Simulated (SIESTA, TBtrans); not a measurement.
# Green-function transport: point contact of two Au(111) tips, apexes (Au and Au) 2.95 Å apart as built, 3 x 3 cell (relaxed at zero bias, lead layers held)

The experiment to be met: in break junctions of the monovalent metals, Au among them, the last plateau before tunnelling lies close to 1 G0 and is taken as a one-atom contact (Quantum properties of atomic-sized conductors (review, 2002), arXiv cond-mat/0208239). Aim: how much does the transmission of point contact of two Au(111) tips, apexes (Au and Au) 2.95 Å apart as built, 3 x 3 cell (relaxed at zero bias, lead layers held) hang on the level of theory, and what does each level cost? The current runs along the third cell vector; the first and last atoms are layers of the leads.

Program: SIESTA 5.4.2 and TBtrans 5.4.2. Level of theory: PBE, numerical atomic orbitals (SZP), PseudoDojo norm-conserving files converted to PSML; other levels are named step by step, in the first sound run; inputs show where later runs differ. Results are calculated unless marked as measured.

### Step 1. Set-up

The cell holds 71 atoms: 71 Au. Its edges and angles: a = 8.846 Å, b = 8.846 Å, c = 26.785 Å, α = 90.0°, β = 90.0°, γ = 60.0°. Regions: left electrode layer, 27 atoms (27 Au); scattering region, 17 atoms (17 Au); right electrode layer, 27 atoms (27 Au). The structure's axis is c.

### Step 2. Relaxation with the leads held

The cell was put together by a script, and a conductance hangs on how the channel binds, so the channel relaxes first, in a cell of fixed length. The input lists the atoms that are held; the electrode layers are among them, since they must match the electrode run.

Input file RELAX.fdf:

```
SystemLabel RELAX
NumberOfAtoms 71
NumberOfSpecies 1
%block ChemicalSpeciesLabel
  1 79 Au
%endblock ChemicalSpeciesLabel
LatticeConstant 1.0 Ang
%block LatticeVectors
  8.845906 0.000000 0.000000
  4.422953 7.660779 0.000000
  0.000000 0.000000 26.784751
%endblock LatticeVectors
AtomicCoordinatesFormat Ang
%block AtomicCoordinatesAndAtomicSpecies
  0.000000 0.000000 1.203775 1
  1.474318 2.553593 1.203775 1
  2.948635 5.107186 1.203775 1
  2.948635 0.000000 1.203775 1
  4.422953 2.553593 1.203775 1
  5.897271 5.107186 1.203775 1
  5.897271 0.000000 1.203775 1
  7.371588 2.553593 1.203775 1
  8.845906 5.107186 1.203775 1
  1.474318 0.851198 3.611326 1
  2.948635 3.404791 3.611326 1
  4.422953 5.958384 3.611326 1
  4.422953 0.851198 3.611326 1
  5.897271 3.404791 3.611326 1
  7.371588 5.958384 3.611326 1
  7.371588 0.851198 3.611326 1
  8.845906 3.404791 3.611326 1
  10.320223 5.958384 3.611326 1
  2.948635 1.702395 6.018877 1
  4.422953 4.255988 6.018877 1
  5.897271 6.809581 6.018877 1
  5.897271 1.702395 6.018877 1
  7.371588 4.255988 6.018877 1
  8.845906 6.809581 6.018877 1
  8.845906 1.702395 6.018877 1
  10.320223 4.255988 6.018877 1
  11.794541 6.809581 6.018877 1
  5.897271 5.107186 8.426427 1
  4.422953 2.553593 8.426427 1
  7.371588 2.553593 8.426427 1
  5.897271 3.404791 10.713600 1
  5.897271 3.404791 13.663600 1
  5.897271 5.107186 15.950773 1
  4.422953 2.553593 15.950773 1
  7.371588 2.553593 15.950773 1
  2.948635 1.702395 18.358324 1
  4.422953 4.255988 18.358324 1
  5.897271 6.809581 18.358324 1
  5.897271 1.702395 18.358324 1
  7.371588 4.255988 18.358324 1
  8.845906 6.809581 18.358324 1
  8.845906 1.702395 18.358324 1
  10.320223 4.255988 18.358324 1
  11.794541 6.809581 18.358324 1
  0.000000 0.000000 20.765875 1
  1.474318 2.553593 20.765875 1
  2.948635 5.107186 20.765875 1
  2.948635 0.000000 20.765875 1
  4.422953 2.553593 20.765875 1
  5.897271 5.107186 20.765875 1
  5.897271 0.000000 20.765875 1
  7.371588 2.553593 20.765875 1
  8.845906 5.107186 20.765875 1
  1.474318 0.851198 23.173425 1
  2.948635 3.404791 23.173425 1
  4.422953 5.958384 23.173425 1
  4.422953 0.851198 23.173425 1
  5.897271 3.404791 23.173425 1
  7.371588 5.958384 23.173425 1
  7.371588 0.851198 23.173425 1
  8.845906 3.404791 23.173425 1
  10.320223 5.958384 23.173425 1
  2.948635 1.702395 25.580976 1
  4.422953 4.255988 25.580976 1
  5.897271 6.809581 25.580976 1
  5.897271 1.702395 25.580976 1
  7.371588 4.255988 25.580976 1
  8.845906 6.809581 25.580976 1
  8.845906 1.702395 25.580976 1
  10.320223 4.255988 25.580976 1
  11.794541 6.809581 25.580976 1
%endblock AtomicCoordinatesAndAtomicSpecies
XC.Functional GGA
XC.Authors PBE
PAO.BasisSize SZP
PAO.EnergyShift 0.01 Ry
PAO.SplitNorm 0.15
Mesh.Cutoff 200 Ry
ElectronicTemperature 1000 K
Spin non-polarized
MaxSCFIterations 70
SCF.MustConverge true
SCF.DM.Tolerance 0.001
SCF.H.Tolerance 0.01 eV
SCF.Mixer.Method Pulay
SCF.Mixer.Weight 0.05
SCF.Mixer.History 10
WriteMullikenPop 1
%block kgrid.MonkhorstPack
  2 0 0 0.0
  0 2 0 0.0
  0 0 1 0.0
%endblock kgrid.MonkhorstPack
MD.TypeOfRun Broyden
MD.Steps 30
MD.MaxForceTol 0.06 eV/Ang
MD.MaxDispl 0.15 Ang
Geometry.Must.Converge false
WriteForces true
WriteMDXmol true
%block Geometry.Constraints
  atom [1 -- 27]
  atom [36 -- 71]
%endblock Geometry.Constraints
```

Command:

```sh
$ OMP_NUM_THREADS=1 mpirun -n 8 siesta RELAX.fdf > relax.out
```

The program printed:

```text
[set-up: chosen lines alone; mixer, timer, moment and ruler lines and repeats of a warning are left out throughout]
                           *  WELCOME TO SIESTA  *
reinit: Reading from file RELAX.fdf
reinit: System Label: RELAX
Semicore shell(s) with  8 electrons included in the valence for Au
%block PAO.Basis                 # Define Basis set
# WARNING: This information might be incomplete!
Au                    5                    # Species label, number of l-shells
 n=5   0   1                         # n, l, Nzeta
   2.437
   1.000
 n=6   0   1                         # n, l, Nzeta
   6.130
   1.000
 n=5   1   1                         # n, l, Nzeta
   2.867
   1.000
 n=6   1   1                         # n, l, Nzeta
   6.130
   1.000
 n=5   2   1                         # n, l, Nzeta
   4.668
   1.000
%endblock PAO.Basis
siesta: System type = bulk
initatomlists: Number of atoms, orbitals, and projectors:     71   923  1775
redata: Spin configuration                          = none
redata: Mesh Cutoff                                 =   200.0000 Ry
redata: Max. number of SCF Iter                     =       70
Total number of electrons:  1349.000000
siesta: k-grid: Number of k-points = 4
  [ 1 -- 27 ]
  [ 36 -- 71 ]
                        Begin Broyden opt. move =      0
Attempting to read DM from file... Failed...
InitMesh: MESH = 72 x 72 x 240 = 1244160
InitMesh: Mesh cutoff (required, used) =   200.000   221.896 Ry
[...]
iscf     Eharris(eV)        E_KS(eV)     FreeEng(eV)     dDmax    Ef(eV) dHmax(eV)
   scf:    1  -285259.377285  -285830.041025  -285831.066661  0.658293  0.540313 47.231538
   scf:    2  -283175.643142  -285350.687559  -285351.986795  0.610353 -0.114115 97.833610
   scf:    3  -285932.974616  -286082.279081  -286083.348327  0.540917 -0.053325 15.786607
   scf:    4  -286090.777864  -286106.770399  -286107.714017  0.088508 -0.733332 18.632756
   scf:    5  -286150.420615  -286139.024482  -286139.994742  0.038340 -1.004180 11.063854
   scf:    6  -286141.522249  -286140.290528  -286141.262361  0.002661 -1.009047 10.558238
   scf:    7  -286195.248001  -286175.411355  -286176.200817  0.095380 -2.028270  3.698208
   scf:    8  -286177.899638  -286178.001557  -286178.753397  0.028924 -2.192495  2.448428
   scf:    9  -286177.867732  -286178.073789  -286178.817104  0.019934 -2.134918  2.852705
   scf:   10  -286178.887895  -286178.680795  -286179.408143  0.010478 -2.157219  1.125040
   scf:   11  -286177.905070  -286178.510372  -286179.226716  0.018157 -2.204755  1.631505
   scf:   12  -286178.845456  -286178.779289  -286179.505598  0.008335 -2.167388  0.726678
[... 91 or more further cycles, with the geometry moves between them ...]
   scf:    7  -286180.723404  -286180.721407  -286181.431225  0.000587 -2.136194  0.071662
   scf:    8  -286180.721143  -286180.721960  -286181.431781  0.000624 -2.136691  0.038381
   scf:    9  -286180.722389  -286180.722209  -286181.431902  0.000152 -2.136798  0.022108
   scf:   10  -286180.721834  -286180.722041  -286181.431937  0.000153 -2.136607  0.014909
   scf:   11  -286180.722239  -286180.722150  -286181.431967  0.000166 -2.136632  0.003345
SCF Convergence by DM+H criterion
max |DM_out - DM_in|         :     0.0001662084
max |H_out - H_in|      (eV) :     0.0033450680
SCF cycle converged after 11 iterations
[...]
siesta: E_KS(eV) =          -286180.7221
[...]
Max    0.084162    constrained
[...]
[... cut ...]
[...]
outcoor: Relaxed atomic coordinates (Ang):
[...]
siesta: Final energy (eV):
siesta:  Band Struct. =  -45322.506611
siesta:       Kinetic =   81851.084275
siesta:       Hartree =  473549.936793
siesta:         Edftu =       0.000000
siesta:       Eso     =       0.000000
siesta:    Ext. field =       0.000000
siesta:         Exch. =  -47333.292145
siesta:         Corr. =   -2918.056365
siesta:     Bulk bias =       0.000000
siesta:   Exch.-corr. =  -50251.348509
siesta:  Ion-electron =-1038235.474272
siesta:       Ion-ion =  246905.079288
siesta:       Ekinion =       0.000000
siesta: D3 dispersion =       0.000000
siesta:         Total = -286180.722426
siesta:         Fermi =      -2.136378
[...]
WARNING: BASIS_ENTHALPY and BASIS_HARRIS_ENTHALPY files are deprecated. They will be removed in future releases.
[...]
Job completed
Job completed
```

Run time: 26 min. Hardware: 8 MPI ranks of Arm Neoverse N1, shared host; peak memory 1.7 GiB.

The steps of the relaxation:

```
step  energy less that of the first step (eV)
   1                                   0.0000
   4                                   9.1628
   6                                   2.5433
   9                                   0.3571
  11                                  -0.6687
  14                                  -1.6897
  16                                  -1.7340
  19                                  -1.8634
  21                                  -1.8766
  24                                  -1.9181
```

The atoms that moved most (Å):

```
atom      dx      dy      dz  length
Au31  -0.002  -0.001  -0.432   0.432
Au32  -0.004  -0.003   0.414   0.414
Au28  -0.001  -0.060  -0.265   0.272
Au30  -0.053   0.029  -0.265   0.272
Au29   0.049   0.028  -0.265   0.271
Au33  -0.002  -0.065   0.255   0.263
Au35  -0.057   0.031   0.255   0.263
Au34   0.051   0.030   0.256   0.263
```

Numbers from this step:

* free energy: -286181.4323 eV
* Fermi energy: -2.136 eV
* orbitals: 923
* largest force component on a free atom: 0.05545 eV/Å
* geometry steps: 25

The path lists 10 of the run's 25 geometries, picked evenly, with step numbers rebuilt afterwards that can be off by one. From the first geometry to the last the energy changes by -1.92 eV.

### Step 3. The electrode

This step: PBE, numerical atomic orbitals (SZP), PseudoDojo norm-conserving files converted to PSML; periodic bulk run (SIESTA 5.4.2).

System of this step: principal layer of the lead. The cell holds 27 atoms: 27 Au. Its edges and angles: a = 8.846 Å, b = 8.846 Å, c = 7.223 Å, α = 90.0°, β = 90.0°, γ = 60.0°. The structure's axis is c.

The half-infinite leads enter through self-energies, which come from the Hamiltonian of one bulk principal layer. This run also gives the lead's Fermi level, to which the junction is matched.

Input file ELEC.fdf:

```
SystemLabel ELEC
NumberOfAtoms 27
NumberOfSpecies 1
%block ChemicalSpeciesLabel
  1 79 Au
%endblock ChemicalSpeciesLabel
LatticeConstant 1.0 Ang
%block LatticeVectors
  8.845906 0.000000 0.000000
  4.422953 7.660779 0.000000
  0.000000 0.000000 7.222652
%endblock LatticeVectors
AtomicCoordinatesFormat Ang
%block AtomicCoordinatesAndAtomicSpecies
  0.000000 0.000000 1.203775 1
  1.474318 2.553593 1.203775 1
  2.948635 5.107186 1.203775 1
  2.948635 0.000000 1.203775 1
  4.422953 2.553593 1.203775 1
  5.897271 5.107186 1.203775 1
  5.897271 0.000000 1.203775 1
  7.371588 2.553593 1.203775 1
  8.845906 5.107186 1.203775 1
  1.474318 0.851198 3.611326 1
  2.948635 3.404791 3.611326 1
  4.422953 5.958384 3.611326 1
  4.422953 0.851198 3.611326 1
  5.897271 3.404791 3.611326 1
  7.371588 5.958384 3.611326 1
  7.371588 0.851198 3.611326 1
  8.845906 3.404791 3.611326 1
  10.320223 5.958384 3.611326 1
  2.948635 1.702395 6.018877 1
  4.422953 4.255988 6.018877 1
  5.897271 6.809581 6.018877 1
  5.897271 1.702395 6.018877 1
  7.371588 4.255988 6.018877 1
  8.845906 6.809581 6.018877 1
  8.845906 1.702395 6.018877 1
  10.320223 4.255988 6.018877 1
  11.794541 6.809581 6.018877 1
%endblock AtomicCoordinatesAndAtomicSpecies
XC.Functional GGA
XC.Authors PBE
PAO.BasisSize SZP
PAO.EnergyShift 0.01 Ry
PAO.SplitNorm 0.15
Mesh.Cutoff 250 Ry
ElectronicTemperature 300 K
Spin non-polarized
MaxSCFIterations 200
SCF.MustConverge true
SCF.DM.Tolerance 0.0001
SCF.H.Tolerance 0.001 eV
SCF.Mixer.Method Pulay
SCF.Mixer.Weight 0.05
SCF.Mixer.History 10
WriteMullikenPop 1
%block kgrid.MonkhorstPack
  3 0 0 0.0
  0 3 0 0.0
  0 0 14 0.0
%endblock kgrid.MonkhorstPack
Diag.ParallelOverK true
TS.HS.Save true
TS.DE.Save true
```

Command:

```sh
$ OMP_NUM_THREADS=1 mpirun -n 8 siesta ELEC.fdf > periodic.lead.out
```

The program printed:

```text
[set-up: chosen lines alone; mixer, timer, moment and ruler lines and repeats of a warning are left out throughout]
                           *  WELCOME TO SIESTA  *
reinit: Reading from file ELEC.fdf
reinit: System Label: ELEC
Semicore shell(s) with  8 electrons included in the valence for Au
%block PAO.Basis                 # Define Basis set
# WARNING: This information might be incomplete!
Au                    5                    # Species label, number of l-shells
 n=5   0   1                         # n, l, Nzeta
   2.437
   1.000
 n=6   0   1                         # n, l, Nzeta
   6.130
   1.000
 n=5   1   1                         # n, l, Nzeta
   2.867
   1.000
 n=6   1   1                         # n, l, Nzeta
   6.130
   1.000
 n=5   2   1                         # n, l, Nzeta
   4.668
   1.000
%endblock PAO.Basis
siesta: System type = bulk
initatomlists: Number of atoms, orbitals, and projectors:     27   351   675
redata: Spin configuration                          = none
redata: Mesh Cutoff                                 =   250.0000 Ry
redata: Max. number of SCF Iter                     =      200
Total number of electrons:   513.000000
siesta: k-grid: Number of k-points = 68
Attempting to read DM from file... Failed...
InitMesh: MESH = 80 x 80 x 72 = 460800
InitMesh: Mesh cutoff (required, used) =   250.000   274.646 Ry
[...]
iscf     Eharris(eV)        E_KS(eV)     FreeEng(eV)     dDmax    Ef(eV) dHmax(eV)
   scf:    1  -108774.247858  -108799.702537  -108799.718156  0.651414  0.598067  9.303625
   scf:    2  -108811.767748  -108805.789495  -108805.804781  0.012841  0.394745  8.534825
   scf:    3  -108856.499802  -108837.583609  -108837.600515  0.132879 -1.368119  0.076741
   scf:    4  -108837.559111  -108837.572298  -108837.589397  0.001462 -1.401021  0.091226
   scf:    5  -108837.603535  -108837.589537  -108837.606122  0.002392 -1.419480  0.032008
   scf:    6  -108837.589031  -108837.590141  -108837.606293  0.001576 -1.412394  0.050413
   scf:    7  -108837.586466  -108837.588395  -108837.604399  0.000513 -1.408208  0.079412
   scf:    8  -108837.592808  -108837.590969  -108837.607245  0.001031 -1.420574  0.014896
mix: Pulay -- inversion failed, > SVD [rank/size] 4 / 7
   scf:    9  -108837.591022  -108837.591017  -108837.607359  0.000251 -1.423109  0.000170
   scf:   10  -108837.591017  -108837.591017  -108837.607359  0.000000 -1.423122  0.000142
SCF Convergence by DM+H criterion
max |DM_out - DM_in|         :     0.0000004328
max |H_out - H_in|      (eV) :     0.0001420892
SCF cycle converged after 10 iterations
[...]
siesta: E_KS(eV) =          -108837.5910
[...]
Max    0.006028    constrained
[...]
siesta: Final energy (eV):
siesta:  Band Struct. =  -16989.194056
siesta:       Kinetic =   31078.716847
siesta:       Hartree =   19874.174505
siesta:         Edftu =       0.000000
siesta:       Eso     =       0.000000
siesta:    Ext. field =       0.000000
siesta:         Exch. =  -17990.981750
siesta:         Corr. =   -1112.922992
siesta:     Bulk bias =       0.000000
siesta:   Exch.-corr. =  -19103.904742
siesta:  Ion-electron =  -74117.016850
siesta:       Ion-ion =  -66569.560778
siesta:       Ekinion =       0.000000
siesta: D3 dispersion =       0.000000
siesta:         Total = -108837.591017
siesta:         Fermi =      -1.423122
[...]
WARNING: BASIS_ENTHALPY and BASIS_HARRIS_ENTHALPY files are deprecated. They will be removed in future releases.
[...]
Mulliken Atomic Populations:
Atom #   charge [q] valence [e]  Species
     1    -0.000031   19.000031  Au
     2     0.000011   18.999989  Au
     3     0.000011   18.999989  Au
     4     0.000011   18.999989  Au
     5    -0.000022   19.000022  Au
     6     0.000011   18.999989  Au
     7     0.000011   18.999989  Au
     8     0.000011   18.999989  Au
     9    -0.000022   19.000022  Au
    10    -0.000002   19.000002  Au
    11    -0.000001   19.000001  Au
    12    -0.000002   19.000002  Au
    13    -0.000001   19.000001  Au
    14    -0.000001   19.000001  Au
    15     0.000006   18.999994  Au
    16    -0.000002   19.000002  Au
    17     0.000006   18.999994  Au
    18     0.000006   18.999994  Au
    19     0.000006   18.999994  Au
    20     0.000006   18.999994  Au
    21    -0.000003   19.000003  Au
    22     0.000005   18.999995  Au
    23    -0.000002   19.000002  Au
    24    -0.000002   19.000002  Au
    25    -0.000003   19.000003  Au
    26    -0.000002   19.000002  Au
    27    -0.000003   19.000003  Au
--------------------
 Total     0.000000
[...]
Job completed
Job completed
```

The job ended after 38 s (8 MPI ranks; peak memory 1.5 GiB).

Numbers from this step:

* free energy: -108837.6074 eV
* Fermi energy: -1.423 eV
* orbitals: 351
* largest coupling past the next principal layer: 0 eV

SIESTA lists orbital radii in bohr. The longest on the lead's atoms, 6.13 bohr, is 3.24 Å, so two such orbitals overlap up to 6.49 Å; the nearest atoms of layers two apart are 9.78 Å apart. The projectors of the pseudopotentials let the Hamiltonian reach a little farther than the overlap.

A principal layer may touch only the next one. The stored Hamiltonian has no element past the next layer.

(Part 1 of 3 ends here.)

[Logs are printed without paths, hosts, clocks, repeated set-up lines and the standing remarks that a program may print on its own settings, such as how far it seeks lower states.]

[Hosts, paths, dates, database ids (printed as entryN), source tags and the programs' standing remarks are cut or masked in the printed files.]

[The hand estimate by Mott's formula is printed only where it lies within 25 % of the full integral.]
